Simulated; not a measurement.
# Optical response of KClO2, part 2 of 2

What colour and refractive index does KClO2 have at this level of theory?

DFT, PBEsol, plane-wave PAW, default files, scalar-relativistic, independent-particle optical response without local fields.

So far. Step 2 (Ground state and bands): There is a gap, 2.19 eV on the path, so no carriers' term is needed. The cell is left with a pressure of 0.5 GPa and forces up to 0.41 eV/Å, as it stands unrelaxed at this level.

## 3. Spectrum

With the density converged, the vertical transitions are summed over the zone.

This step: DFT, PBEsol, plane-wave PAW, default files, scalar-relativistic, independent-particle optical response without local fields.

input.yaml reads:

```yaml
crystal:
  lattice:
    - [3.0723, -3.1899, 0.0]
    - [3.0723, 3.1899, 0.0]
    - [0.0, 0.0, 7.3755]
  atoms:
    - { symbol: K, position: [0.0, 0.0, 0.5] }
    - { symbol: K, position: [0.0, 0.0, 0.0] }
    - { symbol: Cl, position: [0.46861, 0.53139, 0.75] }
    - { symbol: Cl, position: [0.53139, 0.46861, 0.25] }
    - { symbol: O, position: [0.8816, 0.531, 0.25] }
    - { symbol: O, position: [0.1184, 0.469, 0.75] }
    - { symbol: O, position: [0.531, 0.8816, 0.75] }
    - { symbol: O, position: [0.469, 0.1184, 0.25] }
kpoints:
  mp_grid: { grid: [6, 6, 4] }
scf:
  occupations: { method: fixed }
hamiltonian:
  xc: pbesol
  pseudopotentials: { kind: paw }
output:
  optics:
    e_range: [0, 14]
    de: 0.05
    sigma: 0.1
    nscf_kmesh: { grid: [6, 6, 4] }
    bands: { spectra_wanted_up_to: 14 }
```

The run is started by

```bash
> dft run input.yaml --threads 4 --pin off --max-ram 8192MiB --backend cpu --events-out ev --progress --plain --runs-dir out
```

Numbers of over 12 decimals in the logs are rounded to 6 here.

Log:

```text
[...]
Crystal: 8 atoms, lattice volume = 144.565 Å³
Basis set: ecut = 420 eV, 2837 PW (Γ)
Bands: 36, of which v1, the nominal top of the filled ones, is band 28 counted from 1 (27 counted from 0)
Symmetry: 8 space group operations
[...]
k-points: 39 of 144
[...]
SCF iter   1: F=—  HF=-7392.749548 eV  |F-HF|=—  |Δ(HF+E_count)|=         —  Δρ=9.18e-3  dr2=8.98e-2  ethr=1.77e-3  ⟨swp⟩=5.0  Hψ=5504  notcnv=0  defer=194
[...]
SCF iter  10: F=-7392.728460 eV  HF=-7392.728460 eV  |F-HF|=2.73e-12  |Δ(HF+E_count)|=  1.91e-11  Δρ=1.52e-8  dr2=3.53e-13  ethr=1.00e-12  ⟨swp⟩=10.2  Hψ=5573  notcnv=0
SCF 1 converged in 10 iterations: F = -7392.728460 eV  dr2 = 3.53e-13
[...]
NSCF: frozen V_eff on 39 k-points
[...]
output.optics: what the bands over the 71 summed would add to eps1, eps2 and the energy-loss function is held between a lower and an upper bound (9 Lanczos steps). eps1, eps2 and their loss function (loss_summed_bands) are given on every row as the summed bands alone make them. Along an axis, on a row where the two bounds hold the loss function to about 1 % of the greater of itself and 0.5 % of |1/eps|, its cell (loss_completed) is given, with the completed eps1 and eps2 that it is formed of (a cell that is left empty reads nan in the table and null in the record). The two bounds hold it so along every axis on all 281 rows up to 14.000 eV. [rest of the remark cut]
SCF converged after 10 iterations
Free energy (F): -7392.728460 eV
[...]
Internal energy: -7392.728460 eV  (E = F + TS)
E sigma→0 (E₀):  -7392.728460 eV
Fermi energy:    4.698257 eV
[...]
--- Band table (eV; the first three rows and the last of 39) ---
  k-point 0: bands = [... 24 lower, 1.7682, 1.7979, 4.2074, 4.6983, 7.8358, 9.1627, 9.4359, 9.5854, ... 4 higher]
  k-point 1: bands = [... 24 lower, 1.7377, 1.7548, 4.2737, 4.6193, 8.0448, 8.9964, 9.4534, 9.5595, ... 4 higher]
  k-point 2: bands = [... 24 lower, 1.6797, 1.6797, 4.4403, 4.4403, 8.5394, 8.5394, 9.5021, 9.5021, ... 4 higher]
  k-point 38: bands = [... 24 lower, 2.0985, 2.0985, 3.8043, 3.8043, 6.9947, 6.9947, 7.0778, 7.0778, ... 4 higher]
```

The job ended after 2.7 min (4 threads of AMD EPYC (Zen 3), shared host; peak memory 1.7 GiB).

This step gave:

* electronic dielectric constant ε∞, mean over x, y and z (by symmetry where fewer were run): 3.037
* absorption onset, first axis (α over 10⁴ cm⁻¹, or the direct gap if that lies higher): 4.530 eV
* main peak of Im epsilon, first axis: 6.063 eV
* photocurrent from vertical transitions in a film 500 nm thick on a perfect mirror (two passes), AM1.5G, no front reflection, all carriers collected: 0.4059 mA/cm²
* least direct gap on the mesh: 2.922 eV
* bands summed: 71
* spectra valid up to: 19.58 eV
* program's estimate of the k-sum error in Im epsilon: 0.05 %
* electrons in the f-sum: 35.10

The Im ε has structure finer than the step of the table below, so its rows give means over 0.5 eV, whole bins alone (the curve runs from 0 to 14 eV). Peaks (eV: height): E ∥ x 6.05: 8.55, 9.60: 5.32; E ∥ y 5.90: 2.46, 9.50: 6.04, 12.25: 2.75; E ∥ z 3.40: 0.521, 5.75: 1.05, 7.65: 0.981, 10.20: 3.04, 11.90: 3.23.

Im ε against photon energy; means over each step:

| photon energy (eV) | E ∥ x | E ∥ y | E ∥ z |
| --- | --- | --- | --- |
| 2.5 | 0 | 0 | 5.7e-6 |
| 3.0 | 0.00938 | 0.00475 | 0.147 |
| 3.5 | 0.0439 | 0.0408 | 0.471 |
| 4.0 | 0.0391 | 0.202 | 0.311 |
| 4.5 | 0.113 | 0.157 | 0.308 |
| 5.0 | 1.43 | 1.07 | 0.0403 |
| 5.5 | 3.51 | 1.49 | 0.509 |
| 6.0 | 7.88 | 2.13 | 0.782 |
| 6.5 | 5.43 | 1.01 | 0.379 |
| 7.0 | 3.80 | 0.742 | 0.344 |
| 7.5 | 2.65 | 0.838 | 0.853 |
| 8.0 | 1.92 | 0.759 | 0.661 |
| 8.5 | 0.966 | 0.594 | 0.614 |
| 9.0 | 1.36 | 1.20 | 0.799 |
| 9.5 | 4.54 | 5.42 | 1.19 |
| 10.0 | 4.16 | 4.34 | 2.64 |
| 10.5 | 3.53 | 3.08 | 2.38 |
| 11.0 | 2.69 | 2.63 | 1.68 |
| 11.5 | 2.62 | 2.04 | 2.20 |
| 12.0 | 2.53 | 2.24 | 2.97 |
| 12.5 | 2.25 | 2.12 | 1.90 |
| 13.0 | 1.88 | 1.60 | 1.10 |
| 13.5 | 1.54 | 1.27 | 0.817 |

The Re ε by photon energy:

| photon energy (eV) | E ∥ x | E ∥ y | E ∥ z |
| --- | --- | --- | --- |
| 0.0 | 3.75 | 2.89 | 2.47 |
| 0.5 | 3.76 | 2.90 | 2.47 |
| 1.0 | 3.80 | 2.91 | 2.49 |
| 1.5 | 3.86 | 2.94 | 2.51 |
| 2.0 | 3.95 | 2.99 | 2.56 |
| 2.5 | 4.09 | 3.06 | 2.64 |
| 3.0 | 4.29 | 3.17 | 2.93 |
| 3.5 | 4.54 | 3.32 | 2.60 |
| 4.0 | 4.96 | 3.48 | 2.48 |
| 4.5 | 5.76 | 3.75 | 2.52 |
| 5.0 | 7.50 | 4.25 | 2.67 |
| 5.5 | 8.52 | 3.82 | 3.21 |
| 6.0 | 5.19 | 2.58 | 2.39 |
| 6.5 | 0.500 | 2.28 | 2.47 |
| 7.0 | 1.23 | 2.78 | 2.79 |
| 7.5 | 0.948 | 3.38 | 2.96 |
| 8.0 | 1.02 | 3.19 | 2.60 |
| 8.5 | 2.19 | 3.84 | 3.01 |
| 9.0 | 3.67 | 5.39 | 3.17 |
| 9.5 | 3.94 | 4.36 | 3.74 |
| 10.0 | 1.48 | 1.61 | 3.35 |
| 10.5 | 0.739 | 0.974 | 2.00 |
| 11.0 | 0.353 | 0.551 | 1.79 |
| 11.5 | 0.730 | 0.987 | 3.00 |
| 12.0 | 0.721 | 1.46 | 1.16 |
| 12.5 | -0.103 | 0.374 | 0.456 |
| 13.0 | 0.355 | 0.645 | 0.723 |
| 13.5 | 0.445 | 0.904 | 1.16 |
| 14.0 | 0.634 | 1.16 | 1.57 |

Values under 1 per cm are given as 1. The absorption coefficient by photon energy:

```
photon energy (eV)  E ∥ x (1/cm)  E ∥ y (1/cm)  E ∥ z (1/cm)
               0.0             1             1             1
               0.5             1             1             1
               1.0             1             1             1
               1.5             1             1             1
               2.0             1             1             1
               2.5             1             1             1
               3.0           179           101          7715
               3.5          3596          2942         51038
               4.0          3425         25044         35235
               4.5          8870         11250         52897
               5.0         1.5e5         1.6e5          2671
               5.5         2.6e5         1.9e5         73665
               6.0         9.3e5         4.0e5         1.5e5
               6.5         1.0e6         2.1e5         79336
               7.0         8.4e5         1.7e5         75626
               7.5         7.2e5         1.6e5         2.1e5
               8.0         6.5e5         1.6e5         1.5e5
               8.5         2.6e5         1.2e5         1.5e5
               9.0         2.8e5         1.7e5         2.0e5
               9.5         1.1e6         1.2e6         2.7e5
              10.0         1.2e6         1.2e6         6.7e5
              10.5         1.3e6         1.1e6         7.3e5
              11.0         1.2e6         1.1e6         6.2e5
              11.5         1.2e6         9.4e5         6.8e5
              12.0         1.2e6         9.3e5         1.3e6
              12.5         1.3e6         1.1e6         1.1e6
              13.0         1.2e6         9.8e5         7.1e5
              13.5         1.0e6         7.9e5         4.8e5
              14.0         1.1e6         5.6e5         4.6e5
```

The reflectivity at normal incidence has structure finer than the step of the table below, so its rows give means over 0.25 eV, whole bins alone (the curve runs from 0 to 14 eV). Peaks (eV: height): E ∥ x 6.150: 34.0, 9.650: 25.2, 11.600: 19.7, 12.450: 22.8; E ∥ y 5.800: 14.1, 9.500: 27.0, 10.900: 19.9, 12.400: 18.4; E ∥ z 3.100: 7.12, 5.650: 8.81, 7.400: 8.54, 10.200: 15.9, 12.050: 18.7.

The reflectivity at normal incidence by photon energy; means over each step:

```
photon energy (eV)  E ∥ x (%)  E ∥ y (%)  E ∥ z (%)
              0.25       10.2       6.73       4.93
              0.50       10.2       6.75       4.95
              0.75       10.3       6.78       4.97
              1.00       10.4       6.82       5.01
              1.25       10.5       6.88       5.06
              1.50       10.6       6.95       5.12
              1.75       10.7       7.04       5.21
              2.00       10.9       7.14       5.31
              2.25       11.2       7.27       5.46
              2.50       11.4       7.43       5.66
              2.75       11.8       7.62       6.03
              3.00       12.2       7.87       6.82
              3.25       12.6       8.17       6.85
              3.50       13.0       8.52       5.99
              3.75       13.7       9.05       5.41
              4.00       14.5       9.18       5.14
              4.25       15.5       9.22       5.47
              4.50       17.0       10.2       5.33
              4.75       19.3       12.1       4.82
              5.00       22.0       13.2       5.78
              5.25       22.0       11.9       7.04
              5.50       25.6       12.1       8.34
              5.75       30.1       13.7       7.97
              6.00       32.8       12.2       5.85
              6.25       33.2       8.06       5.17
              6.50       29.5       6.10       5.27
              6.75       23.3       6.50       5.95
              7.00       21.9       7.19       6.56
              7.25       21.4       7.43       7.90
              7.50       16.3       9.28       8.18
              7.75       14.0       8.66       6.90
              8.00       12.0       8.49       6.19
              8.25       6.09       9.27       6.74
              8.50       5.49       10.8       7.63
              8.75       7.86       13.0       8.16
              9.00       11.3       16.5       8.71
              9.25       18.1       23.4       9.48
              9.50       23.5       26.7       11.3
              9.75       24.3       25.6       14.1
             10.00       22.0       22.2       14.9
             10.25       23.1       22.5       15.1
             10.50       21.9       17.8       11.8
             10.75       22.1       17.8       11.4
             11.00       19.5       17.7       8.24
             11.25       15.8       13.5       8.16
             11.50       18.3       12.4       12.3
             11.75       16.9       10.5       16.2
             12.00       16.9       12.0       18.2
             12.25       19.8       16.4       16.6
             12.50       21.0       15.7       14.7
             12.75       16.2       12.0       10.7
             13.00       16.0       11.3       6.77
             13.25       15.6       8.88       4.24
             13.50       12.1       7.34       3.13
             13.75       11.0       6.14       2.93
```

Loss function −Im 1/ε at q → 0 against energy loss; read off at these points:

```csv
energy loss (eV),E ∥ x,E ∥ y,E ∥ z
2.750,0,0,1.3e-5
3.000,1.3e-4,1.2e-4,0.0101
3.250,0.00229,0.00220,0.0496
3.500,0.00210,0.00274,0.0667
3.750,0.00164,0.00860,0.0731
4.000,0.00153,0.0190,0.0439
4.250,0.00171,0.0162,0.0410
4.500,0.00281,0.00678,0.0568
4.750,0.00563,0.0159,0.0242
5.000,0.0283,0.0672,0.00242
5.250,0.0403,0.0854,0.00645
5.500,0.0346,0.0822,0.0450
5.750,0.0609,0.111,0.115
6.000,0.0861,0.192,0.123
6.200,0.118,0.225,0.0913
6.250,0.128,0.220,0.0843
6.500,0.187,0.157,0.0607
6.750,0.238,0.0975,0.0410
7.000,0.237,0.0962,0.0451
7.250,0.303,0.0652,0.0451
7.500,0.341,0.0662,0.0979
7.750,0.366,0.106,0.122
8.000,0.390,0.0646,0.0867
8.200,0.482,0.0586,0.0694
8.250,0.433,0.0538,0.0671
8.500,0.164,0.0362,0.0635
8.750,0.119,0.0351,0.0715
9.000,0.0791,0.0297,0.0747
9.250,0.0805,0.0515,0.0739
9.500,0.123,0.109,0.0721
9.750,0.186,0.165,0.0991
10.000,0.222,0.215,0.144
10.250,0.240,0.244,0.207
10.500,0.275,0.313,0.249
10.750,0.303,0.276,0.271
10.900,0.345,0.318,0.298
11.000,0.379,0.375,0.278
11.150,0.392,0.405,0.223
11.250,0.379,0.390,0.185
11.500,0.324,0.395,0.158
11.750,0.412,0.373,0.214
12.000,0.357,0.316,0.278
12.250,0.356,0.319,0.393
12.500,0.468,0.492,0.497
12.750,0.514,0.493,0.638
12.850,0.513,0.503,0.647
13.000,0.491,0.530,0.638
13.200,0.558,0.583,0.554
13.250,0.570,0.580,0.532
13.450,0.632,0.529,0.429
13.500,0.630,0.520,0.403
13.750,0.520,0.544,0.320
14.000,0.525,0.418,0.263
```

At chosen wavelengths:

```
wavelength (nm)   n x    k x  R (%) x      1/α x   n y    k y  R (%) y      1/α y
           1550  1.94  0.000     10.3  over 1 mm  1.70  0.000      6.8  over 1 mm
           1064  1.95  0.000     10.4  over 1 mm  1.71  0.000      6.9  over 1 mm
            800  1.97  0.000     10.6  over 1 mm  1.72  0.000      7.0  over 1 mm
            450  2.04  0.000     11.8  over 1 mm  1.76  0.000      7.6  over 1 mm
            365  2.12  0.012     12.8     2.4 µm  1.81  0.008      8.3     3.6 µm
            308  2.23  0.009     14.5     2.9 µm  1.87  0.063      9.2     391 nm
            248  2.76  0.303     22.4      65 nm  2.09  0.319     13.3      62 nm
```

Rows near the edge hang on the gap, which this functional as a rule makes too small, and phonon-assisted absorption is left out.

Through 1 µm of it, D65 light comes out colourless (x = 0.315, y = 0.333; 85 % transmitted).

The f-sum over the summed bands holds 35.1 of the cell's 56 electrons outside the frozen cores, 28 of which lie in bands more than 12 eV below the Fermi level, whose transitions come at higher energies. Up to 14 eV the strength has a mean oscillator energy of 8.4 eV, and these transitions give 80 % of ε∞ − 1 along x; the rest comes from higher ones.

## 4. Results

```
gap on the path                                                                                                                                     : 2.19 eV
least direct gap on the path                                                                                                                        : 2.92 eV
electronic dielectric constant ε∞, mean over x, y and z (by symmetry where fewer were run) (independent particles)                                  : 3.04
absorption onset, first axis (α over 10⁴ cm⁻¹, or the direct gap if that lies higher)                                                               : 4.53 eV
main peak of Im epsilon, first axis                                                                                                                 : 6.06 eV
photocurrent from vertical transitions in a film 500 nm thick on a perfect mirror (two passes), AM1.5G, no front reflection, all carriers collected : 0.406 mA/cm²
```

In words: At this level (PBEsol, independent particles) KClO2 has a mean ε∞ = 3.04 and n = 1.94 at 1550 nm (E ∥ x); absorption sets in near 4.5 eV, and Im ε peaks at 6.1 eV (E ∥ x). The gap is indirect (2.19 eV), so absorption without phonons can begin only at the direct gap of 2.92 eV. The absorption coefficient passes 10⁴ cm⁻¹ only at 4.53 eV, 1.61 eV above the least direct gap: the lowest transitions are weak or forbidden for this polarisation, or few states take part. Distinct maxima of Im ε, read by a parabola through the highest points, lie at 6.06 eV (8.6), 9.59 eV (5.3), 11.50 eV (2.9) and 12.30 eV (2.8) for E ∥ x. The static values by axis are 3.75 (x), 2.89 (y), 2.47 (z). The f-sum over the summed bands holds 35.1 of the cell's 56 electrons outside the frozen cores, 28 of which lie in bands more than 12 eV below the Fermi level, whose transitions come at higher energies. Up to 14 eV the strength has a mean oscillator energy of 8.4 eV, and these transitions give 80 % of ε∞ − 1 along x; the rest comes from higher ones. Through 1 µm of it, D65 light comes out colourless (x = 0.315, y = 0.333; 85 % transmitted). Excitons and phonon-assisted transitions are missing, and so are local fields; PBEsol gaps are as a rule too small, which pulls the onset down and ε∞ up. In the base run ε includes the program's bounded estimate of what the bands above those summed add.

[Logs are printed without paths, hosts, clocks, repeated set-up lines and the standing remarks that a program may print on its own settings, such as how far it seeks lower states.]

[Hosts, paths, dates, database ids (printed as entryN), source tags and the programs' standing remarks are cut or masked in the printed files.]
